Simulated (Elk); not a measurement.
## Which kernel shows the exciton? All-electron spectra of Ca3BiN (Pm-3m)

Wanted: ε₂ and ε(0) of Ca3BiN (Pm-3m) at five levels, with cost.

Main program and level: Elk 11.2.3 (patched build); PBEsol with a scissors shift, linear response and BSE, all-electron APW+lo.

### Step 1. Set-up

It takes space group Pm-3m (No. 221, cubic). Conventional cell: a = 4.888 Å, b = 4.888 Å, c = 4.888 Å, α = 90.00°, β = 90.00°, γ = 90.00°. Nearest to Ca lie 2 N at 2.44 Å. Nearest to Bi lie 12 Ca at 3.46 Å. Nearest to N lie 6 Ca at 2.44 Å. Farther neighbours and most contacts between anions are not listed.

The cell and positions come from the Crystallography Open Database and are kept as given unless a step says otherwise. Spin-orbit coupling is left out unless a step names it.

### Step 2. Ground state

elk.in

```
tasks
  0

xctype
  22

rgkmax
  8.5

gmaxvr
  18.0

lmaxapw
  10

lmaxo
  8

nxlo
  2

lorbcnd
  .true.

autolinengy
  .true.

tshift
  .false.

ngridk
  4 4 4

swidth
  0.0005

maxscl
  80

sppath
  './'

avec
  9.2377371876 0.0000000000 0.0000000000
  0.0000000000 9.2377371876 0.0000000000
  0.0000000000 0.0000000000 9.2377371876

atoms
  3
  'Ca.in'
  3
  0.0000000000 0.5000000000 0.5000000000
  0.5000000000 0.0000000000 0.5000000000
  0.5000000000 0.5000000000 0.0000000000
  'Bi.in'
  1
  0.0000000000 0.0000000000 0.0000000000
  'N.in'
  1
  0.5000000000 0.5000000000 0.5000000000
```

On the command line:

```
OMP_NUM_THREADS=4 elk > log
```

Numbers of over 12 decimals in the logs are rounded to 6 here.

Log:

```text
┌─────────────────────────┐
│ Elk code version 11.2.3 │
└─────────────────────────┘

All units are atomic (Hartree, Bohr, etc.)

┌─────────────────────────────────────────────────┐
│ Ground-state run starting from atomic densities │
└─────────────────────────────────────────────────┘

Lattice vectors :
   9.237737188       0.000000000       0.000000000
   0.000000000       9.237737188       0.000000000
   0.000000000       0.000000000       9.237737188

Reciprocal lattice vectors :
  0.6801649776       0.000000000       0.000000000
   0.000000000      0.6801649776       0.000000000
   0.000000000       0.000000000      0.6801649776

Unit cell volume      :    788.3095854
Brillouin zone volume :   0.3146609124

Muffin-tin inner radius fraction :   0.1000000000E-01

Nuclei treated as point charges

Species : 1 (Ca)
 parameters loaded from : Ca.in
 name : calcium
 nuclear charge    :   -20.00000000
 electronic charge :    20.00000000
 atomic mass :    73057.72475
 muffin-tin radius :    2.400000000
 number of radial points in muffin-tin :    993
 inner part over the whole radius :   0.9970789793E-02
 number on inner part of muffin-tin    :    698
 approximate nuclear radius :   0.6614485811E-04
 number of mesh points to nuclear radius :    321
 atomic positions (lattice), magnetic fields (Cartesian) :
  1 :   0.00000000  0.50000000  0.50000000    0.00000000  0.00000000  0.00000000
  2 :   0.50000000  0.00000000  0.50000000    0.00000000  0.00000000  0.00000000
  3 :   0.50000000  0.50000000  0.00000000    0.00000000  0.00000000  0.00000000

Species : 2 (Bi)
 parameters loaded from : Bi.in
 name : bismuth
 nuclear charge    :   -83.00000000
 electronic charge :    83.00000000
 atomic mass :    380947.9285
 muffin-tin radius :    2.800000000
 number of radial points in muffin-tin :   1393
 inner part over the whole radius :   0.9976520004E-02
 number on inner part of muffin-tin    :   1001
 approximate nuclear radius :   0.1052171418E-03
 number of mesh points to nuclear radius :    526
 atomic positions (lattice), magnetic fields (Cartesian) :
  1 :   0.00000000  0.00000000  0.00000000    0.00000000  0.00000000  0.00000000

Species : 3 (N)
 parameters loaded from : N.in
 name : nitrogen
 nuclear charge    :   -7.000000000
 electronic charge :    7.000000000
 atomic mass :    25532.65216
 muffin-tin radius :    1.800000000
 number of radial points in muffin-tin :    593
 inner part over the whole radius :   0.9919300552E-02
 number on inner part of muffin-tin    :    407
 approximate nuclear radius :   0.4939692610E-04
 number of mesh points to nuclear radius :    170
 atomic positions (lattice), magnetic fields (Cartesian) :
  1 :   0.50000000  0.50000000  0.50000000    0.00000000  0.00000000  0.00000000

Total number of atoms per unit cell :    5
Total muffin-tin volume :    290.0988544
[...]
Coulomb potential           :     -41269.548193207
 nuclear-nuclear             :     -1694.2637095812
 electron-nuclear            :     -56383.138534097
 Hartree                     :      7569.4688772209
 Madelung                    :     -29873.159269854
 xc potential                :     -668.36365114414
 exchange                    :     -497.09810638020
 correlation                 :     -8.848786
 electron entropic           :    -0.10830031109476E-11
 total energy                :     -23669.904020039

Difference between fixed linearisation and Fermi energies (dlefe) :  -0.1715186910

Density of states at Fermi energy :   0.2000132144E-06
 (states/Hartree/unit cell)

Estimated indirect band gap :   0.2742674548E-01
 from k-point 1 to k-point 1
Estimated direct band gap   :   0.2742674548E-01
 at k-point 1

Charges :
 core                        :    100.0000000
 valence                     :    50.00000000
 interstitial                :    6.975117576
 muffin-tins (core leakage)
  species : 1 (Ca)
   atom 1                    :    18.12675283     ( -0.1983288964E-06)
   atom 2                    :    18.12675283     ( -0.1983288964E-06)
   atom 3                    :    18.12675283     ( -0.1983288964E-06)
  species : 2 (Bi)
[...]
species : 3 (N)
[...]
total in muffin-tins        :    143.0248824
 total calculated charge     :    149.9991414
 total charge                :    150.0000000
 error                       :   0.8586431566E-03

[... loops left out ...]

┌──────────────────┐
│ Loop number : 18 │
└──────────────────┘

Energies :
 Fermi                       :     0.223666
 sum of occupied eigenvalues :     -14581.511822038
 electron kinetic            :      27345.459480757
 core electron kinetic       :      27052.181672072
 Coulomb                     :     -50509.042840537
 Coulomb potential           :     -41261.993819645
 nuclear-nuclear             :     -1694.2637095812
 electron-nuclear            :     -56392.603773072
 Hartree                     :      7577.8246421164
 Madelung                    :     -29878.045930714
 xc potential                :     -664.97748315031
 exchange                    :     -496.80678557058
 correlation                 :     -8.857214
 electron entropic           :    -0.31170512613937E-08
 total energy                :     -23669.247359174

Difference between fixed linearisation and Fermi energies (dlefe) :  -0.1306941341

Density of states at Fermi energy :   0.9082113030E-03
 (states/Hartree/unit cell)

Estimated indirect band gap :   0.1272820286E-01
 from k-point 1 to k-point 1
Estimated direct band gap   :   0.1272820286E-01
 at k-point 1

Charges :
 core                        :    100.0000000
 valence                     :    50.00000000
 interstitial                :    7.471988503
 muffin-tins (core leakage)
  species : 1 (Ca)
[...]
species : 2 (Bi)
   atom 1                    :    81.46224667     (  0.6900781073E-03)
  species : 3 (N)
   atom 1                    :    6.379420281     ( -0.7469771157E-07)
 total in muffin-tins        :    142.5280115
 total calculated charge     :    149.9992209
 total charge                :    150.0000000
 error                       :   0.7790636991E-03

┌──────────────────────────────┐
│ Self-consistent loop stopped │
└──────────────────────────────┘

Warning : core states of species 2 leak from the muffin-tin :   0.6900781073E-03

Wrote STATE.OUT
```

The job ended after 51 s (4 threads of Arm Neoverse V1, shared host; peak memory 0.46 GiB; 2.6 min of CPU time).

Gap 0.35 eV, least direct gap 0.35 eV on this mesh.

### Step 3. TB09 potential

The TB09 potential is fitted to give wider gaps than a GGA at the cost of a density functional; the difference of the two least direct gaps sets the scissors shift.

elk.in: that of step 2 with these lines changed.

```diff
@@ -4,3 +4,3 @@
 xctype
-  22
+  100 208 12
 
@@ -18,9 +18,3 @@
 
-nxlo
-  2
-
 lorbcnd
-  .true.
-
-autolinengy
   .true.
@@ -37,3 +31,12 @@
 maxscl
-  80
+  35
+
+mixtype
+  3
+
+epspot
+  1.e-5
+
+epsengy
+  1.0
```

On the command line:

```
OMP_NUM_THREADS=4 elk > log
```

Log:

```text
┌─────────────────────────┐
│ Elk code version 11.2.3 │
└─────────────────────────┘

All units are atomic (Hartree, Bohr, etc.)

┌─────────────────────────────────────────────────┐
│ Ground-state run starting from atomic densities │
└─────────────────────────────────────────────────┘

Lattice vectors :
   9.237737188       0.000000000       0.000000000
   0.000000000       9.237737188       0.000000000
   0.000000000       0.000000000       9.237737188

Reciprocal lattice vectors :
  0.6801649776       0.000000000       0.000000000
[...]
species : 1 (Ca)
[...]
species : 2 (Bi)
   atom 1                    :    81.59386539     (  0.6886705248E-03)
  species : 3 (N)
   atom 1                    :    6.482089288     ( -0.1133135243E-06)
 total in muffin-tins        :    142.7716008
 total calculated charge     :    149.9992214
 total charge                :    150.0000000
 error                       :   0.7786173645E-03

Tran-Blaha '09 constant c :    1.211449243

┌──────────────────────────────┐
│ Self-consistent loop stopped │
└──────────────────────────────┘

Warning : core states of species 2 leak from the muffin-tin :   0.6886705248E-03

Wrote STATE.OUT
[key lines of the parts left out:]
total energy                :     -23162.899436125
```

Run time: 2.8 min. Hardware: 4 threads; peak memory 0.59 GiB.

Gap 1.03 eV, least direct gap 1.03 eV on this mesh. The potential's own target was not met, but the gap had settled. The shift taken is 0.689 eV.

### Step 4. Shifted mesh for spectra

Spectra converge faster on a mesh shifted off the symmetry points, so the states are solved again there.

elk.in: that of step 3 with these lines changed.

```diff
@@ -4,3 +4,3 @@
 xctype
-  100 208 12
+  22
 
@@ -18,3 +18,9 @@
 
+nxlo
+  2
+
 lorbcnd
+  .true.
+
+autolinengy
   .true.
@@ -31,12 +37,9 @@
 maxscl
-  35
+  80
 
-mixtype
-  3
+vkloff
+  0.05 0.15 0.25
 
-epspot
-  1.e-5
-
-epsengy
-  1.0
+nempty
+  10
```

On the command line:

```
OMP_NUM_THREADS=4 elk > log
```

Log:

```text
┌─────────────────────────┐
│ Elk code version 11.2.3 │
└─────────────────────────┘

All units are atomic (Hartree, Bohr, etc.)

┌─────────────────────────────────────────────────┐
│ Ground-state run starting from atomic densities │
└─────────────────────────────────────────────────┘

Lattice vectors :
   9.237737188       0.000000000       0.000000000
   0.000000000       9.237737188       0.000000000
   0.000000000       0.000000000       9.237737188

Reciprocal lattice vectors :
  0.6801649776       0.000000000       0.000000000
[...]
muffin-tins (core leakage)
  species : 1 (Ca)
[...]
species : 2 (Bi)
   atom 1                    :    81.45830096     (  0.6898811716E-03)
  species : 3 (N)
   atom 1                    :    6.379275150     ( -0.7469829510E-07)
 total in muffin-tins        :    142.5250943
 total calculated charge     :    149.9992393
 total charge                :    150.0000000
 error                       :   0.7607042409E-03

┌──────────────────────────────┐
│ Self-consistent loop stopped │
└──────────────────────────────┘

Warning : core states of species 2 leak from the muffin-tin :   0.6898811716E-03

Wrote STATE.OUT
[key lines of the parts left out:]
total energy                :     -23669.248084188
```

Wall time 3.8 min (4 threads); peak memory 0.55 GiB.

Gap 0.54 eV, least direct gap 0.54 eV on this mesh.

### Step 5. Independent particles

The simplest spectrum: a sum over transitions, no local fields.

elk.in: that of step 4 with these lines changed.

```diff
@@ -1,3 +1,4 @@
 tasks
-  0
+  120
+  121
 
@@ -33,8 +34,2 @@
 
-swidth
-  0.0005
-
-maxscl
-  80
-
 vkloff
@@ -44,2 +39,20 @@
   10
+
+swidth
+  0.00551
+
+scissor
+  0.02531
+
+gmaxrf
+  2.5
+
+wplot
+  200 100 0
+  0.0 0.3688
+
+optcomp
+  1 1
+  2 2
+  3 3
```

On the command line:

```
OMP_NUM_THREADS=4 elk > log
```

Log:

```text
┌─────────────────────────────────┐
│ Elk code version 11.2.3 started │
└─────────────────────────────────┘

Info(readinput): the functional depends on the density's gradient
 muffin-tin radial points multiplied by    2.00000
 (not where nrmtscf is given)

┌────────────────────┐
│ Current task : 120 │
└────────────────────┘

Info(genpmat): 1 of 64 k-points
Info(genpmat): 2 of 64 k-points
[... further progress lines ...]

Info(writepmat):
 momentum matrix elements written to file PMAT.OUT

┌────────────────────┐
│ Current task : 121 │
└────────────────────┘
Info(dielectric): 2 of 64 k-points
Info(dielectric): 1 of 64 k-points
[... further progress lines ...]

Info(dielectric):
 dielectric tensor written to EPSILON_ij.OUT
 optical conductivity written to SIGMA_ij.OUT
 for components
  i = 1, j = 1
  i = 2, j = 2
  i = 3, j = 3

┌──────────────────┐
│ Elk code stopped │
└──────────────────┘
```

Elapsed: 8.1 s, on 4 threads; peak memory 0.37 GiB.

ε(0) = 12.20, tallest peak 14.9 at 4.82 eV.

### Step 6. RPA with local fields

Local fields come in through the Hartree kernel.

elk.in: that of step 5 with these lines changed.

```diff
@@ -1,4 +1,3 @@
 tasks
-  120
-  121
+  320
 
@@ -47,3 +46,3 @@
 gmaxrf
-  2.5
+  1.5
 
@@ -57,2 +56,5 @@
   3 3
+
+fxctype
+  1
```

On the command line:

```
OMP_NUM_THREADS=4 elk > log
```

Log:

```text
┌─────────────────────────────────┐
│ Elk code version 11.2.3 started │
└─────────────────────────────────┘

Info(readinput): the functional depends on the density's gradient
 muffin-tin radial points multiplied by    2.00000
 (not where nrmtscf is given)

┌────────────────────┐
│ Current task : 320 │
└────────────────────┘
Info(tddftlr): 1 of 64 k-points
Info(tddftlr): 2 of 64 k-points
[... further progress lines ...]

Info(tddftlr):
 Dielectric tensor written to EPSILON_TDDFT_ij.OUT
 Inverse written to EPSINV_TDDFT_ij.OUT
 Macroscopic part written to EPSM_TDDFT_ij.OUT
 for components
  i = 1, j = 1
  i = 2, j = 2
  i = 3, j = 3

 Faraday angle parameters Δδ and Δβ written to FARADAY.OUT
 MOKE Kerr angle written to KERR_TDDFT.OUT
 Magnetic linear dichroism (MLD) spectrum written to MLD.OUT

 Note that the q-vector is zero and therefore the head of the
 tensor is a 3 × 3 matrix and the wings are 3 × ngrf matrices

┌──────────────────┐
│ Elk code stopped │
└──────────────────┘
```

Run time: 68 s. Hardware: 4 threads; peak memory 0.41 GiB.

ε(0) = 11.30, tallest peak 12.8 at 5.02 eV.

### Step 7. Bootstrap kernel

The bootstrap kernel is long-ranged and tied to the screening, and can bind an exciton.

elk.in: that of step 6 with these lines changed.

```diff
@@ -58,3 +58,3 @@
 fxctype
-  1
+  210
```

On the command line:

```
OMP_NUM_THREADS=4 elk > log
```

Log:

```text
┌─────────────────────────────────┐
│ Elk code version 11.2.3 started │
└─────────────────────────────────┘

Info(readinput): the functional depends on the density's gradient
 muffin-tin radial points multiplied by    2.00000
 (not where nrmtscf is given)

┌────────────────────┐
│ Current task : 320 │
└────────────────────┘
Info(tddftlr): 1 of 64 k-points
Info(tddftlr): 2 of 64 k-points
[... further progress lines ...]
Info(tddftlr): done 10 bootstrap iterations
 head of matrix v⁻¹⸍² f_xc v⁻¹⸍² :   0.7720841848E-01
  multiplied by -4π gives α :  -0.9702296012

Info(tddftlr):
 Dielectric tensor written to EPSILON_TDDFT_ij.OUT
 Inverse written to EPSINV_TDDFT_ij.OUT
 Macroscopic part written to EPSM_TDDFT_ij.OUT
 for components
  i = 1, j = 1
  i = 2, j = 2
  i = 3, j = 3

 Faraday angle parameters Δδ and Δβ written to FARADAY.OUT
 MOKE Kerr angle written to KERR_TDDFT.OUT
 Magnetic linear dichroism (MLD) spectrum written to MLD.OUT

 Note that the q-vector is zero and therefore the head of the
 tensor is a 3 × 3 matrix and the wings are 3 × ngrf matrices

┌──────────────────┐
│ Elk code stopped │
└──────────────────┘
```

It took 68 s on 4 threads; peak memory 0.41 GiB; 4.4 min of CPU time.

ε(0) = 12.09, tallest peak 12.5 at 4.97 eV.

### Step 8. Adiabatic LDA kernel

A local kernel lacks the 1/q² term that binds excitons in a solid.

elk.in: that of step 7 with these lines changed.

```diff
@@ -58,3 +58,3 @@
 fxctype
-  210
+  3
```

On the command line:

```
OMP_NUM_THREADS=4 elk > log
```

Log:

```text
┌─────────────────────────────────┐
│ Elk code version 11.2.3 started │
└─────────────────────────────────┘

Info(readinput): the functional depends on the density's gradient
 muffin-tin radial points multiplied by    2.00000
 (not where nrmtscf is given)

┌────────────────────┐
│ Current task : 320 │
└────────────────────┘
Info(tddftlr): 1 of 64 k-points
Info(tddftlr): 2 of 64 k-points
[... further progress lines ...]

Info(tddftlr):
 Dielectric tensor written to EPSILON_TDDFT_ij.OUT
 Inverse written to EPSINV_TDDFT_ij.OUT
 Macroscopic part written to EPSM_TDDFT_ij.OUT
 for components
  i = 1, j = 1
  i = 2, j = 2
  i = 3, j = 3

 Faraday angle parameters Δδ and Δβ written to FARADAY.OUT
 MOKE Kerr angle written to KERR_TDDFT.OUT
 Magnetic linear dichroism (MLD) spectrum written to MLD.OUT

 Note that the q-vector is zero and therefore the head of the
 tensor is a 3 × 3 matrix and the wings are 3 × ngrf matrices

┌──────────────────┐
│ Elk code stopped │
└──────────────────┘
```

The job ended after 76 s (4 threads; peak memory 0.41 GiB; 4.5 min of CPU time).

ε(0) = 11.44, tallest peak 13.0 at 4.97 eV.

### Step 9. Inverse dielectric matrix

The static inverse dielectric matrix screens the electron-hole attraction in the next steps.

elk.in: that of step 8 with these lines changed.

```diff
@@ -1,3 +1,3 @@
 tasks
-  320
+  180
 
@@ -46,3 +46,3 @@
 gmaxrf
-  1.5
+  2.5
 
@@ -56,5 +56,2 @@
   3 3
-
-fxctype
-  3
```

On the command line:

```
OMP_NUM_THREADS=4 elk > log
```

Log:

```text
┌─────────────────────────────────┐
│ Elk code version 11.2.3 started │
└─────────────────────────────────┘

Info(readinput): the functional depends on the density's gradient
 muffin-tin radial points multiplied by    2.00000
 (not where nrmtscf is given)

┌────────────────────┐
│ Current task : 180 │
└────────────────────┘

Info(epsinv): 1 of 10 q-points
Info(epsinv): 2 of 10 q-points
[... further progress lines ...]

Info(writeepsinv):
 inverse RPA dielectric function, ϵ⁻¹(G,G',q,w), written to EPSINV.OUT

┌──────────────────┐
│ Elk code stopped │
└──────────────────┘
```

It took 38 min on 4 threads; peak memory 0.42 GiB.

### Step 10. BSE

Light makes an electron and a hole together. The Bethe-Salpeter equation adds their screened attraction and their exchange, in a window of bands around the gap.

elk.in: that of step 9 with these lines changed.

```diff
@@ -1,3 +1,5 @@
 tasks
-  180
+  185
+  186
+  187
 
@@ -57,2 +59,8 @@
 
+nvbse
+  4
+
+ncbse
+  4
+
 sppath
```

On the command line:

```
OMP_NUM_THREADS=4 elk > log
```

Log:

```text
┌─────────────────────────────────┐
│ Elk code version 11.2.3 started │
└─────────────────────────────────┘

Info(readinput): the functional depends on the density's gradient
 muffin-tin radial points multiplied by    2.00000
 (not where nrmtscf is given)

┌────────────────────┐
│ Current task : 185 │
└────────────────────┘

Info(writehmlbse): setting up BSE Hamiltonian matrix
Info(hmlxbse): 1 of 64 k-points
Info(hmlxbse): 2 of 64 k-points
[... further progress lines ...]

Info(writehmlbse): BSE Hamiltonian matrix written to HMLBSE.OUT

┌────────────────────┐
│ Current task : 186 │
└────────────────────┘
Info(writeevbse): diagonalising the BSE Hamiltonian matrix

Info(writeevbse):
 BSE eigenvectors and eigenvalues written to EVBSE.OUT
 BSE eigenvalues written to EIGVAL_BSE.OUT

┌────────────────────┐
│ Current task : 187 │
└────────────────────┘

Info(dielectric_bse):
 dielectric tensor written to EPSILON_BSE_ij.OUT
 for components
  i = 1, j = 1
  i = 2, j = 2
  i = 3, j = 3

┌──────────────────┐
│ Elk code stopped │
└──────────────────┘
```

Run time: 5.6 min. Hardware: 4 threads; peak memory 0.44 GiB.

ε(0) = 10.94, tallest peak 12.4 at 3.16 eV; lowest state 1.064 eV.

The ε₂, BSE has structure finer than the step of the table below, so its rows give means over 0.25 eV, whole bins alone (the curve runs from 0 to 9.99 eV). Peaks (eV: height): 1.104: 8.60, 3.161: 12.4.

Broadening 0.15 eV; scissors 0.69 eV from TB09; shifted mesh; transition window only; mean of xx, yy and zz. Limits: finite bands, cutoff and mesh; exciton not shown settled in the k mesh. ε₂, BSE against photon energy; means over each step:

| photon energy (eV) | ε₂, BSE |
| --- | --- |
| 0.25 | 0.261 |
| 0.50 | 0.689 |
| 0.75 | 1.96 |
| 1.00 | 6.65 |
| 1.25 | 6.07 |
| 1.50 | 4.26 |
| 1.75 | 7.20 |
| 2.00 | 8.60 |
| 2.25 | 8.52 |
| 2.50 | 8.93 |
| 2.75 | 9.89 |
| 3.00 | 11.2 |
| 3.25 | 12.1 |
| 3.50 | 10.8 |
| 3.75 | 10.3 |
| 4.00 | 9.24 |
| 4.25 | 9.57 |
| 4.50 | 8.55 |
| 4.75 | 7.66 |
| 5.00 | 4.68 |
| 5.25 | 2.16 |
| 5.50 | 1.09 |
| 5.75 | 0.690 |
| 6.00 | 0.460 |
| 6.25 | 0.302 |
| 6.50 | 0.227 |
| 6.75 | 0.180 |
| 7.00 | 0.147 |
| 7.25 | 0.123 |
| 7.50 | 0.104 |
| 7.75 | 0.0895 |
| 8.00 | 0.0777 |
| 8.25 | 0.0681 |
| 8.50 | 0.0601 |
| 8.75 | 0.0534 |
| 9.00 | 0.0477 |
| 9.25 | 0.0429 |
| 9.50 | 0.0387 |
| 9.75 | 0.0351 |

[end of part 1 of 2]

[Paths, hosts, dates, memory and timing lines, banners, echoed tables and standing remarks are left out of the program output.]

[Logs are printed without paths, hosts, clocks, repeated set-up lines and the standing remarks that a program may print on its own settings, such as how far it seeks lower states.]

[Runs of the session that timed out or met a known fault of the program may be left out.]

[Hosts, paths, dates, database ids (printed as entryN), source tags and the programs' standing remarks are cut or masked in the printed files.]
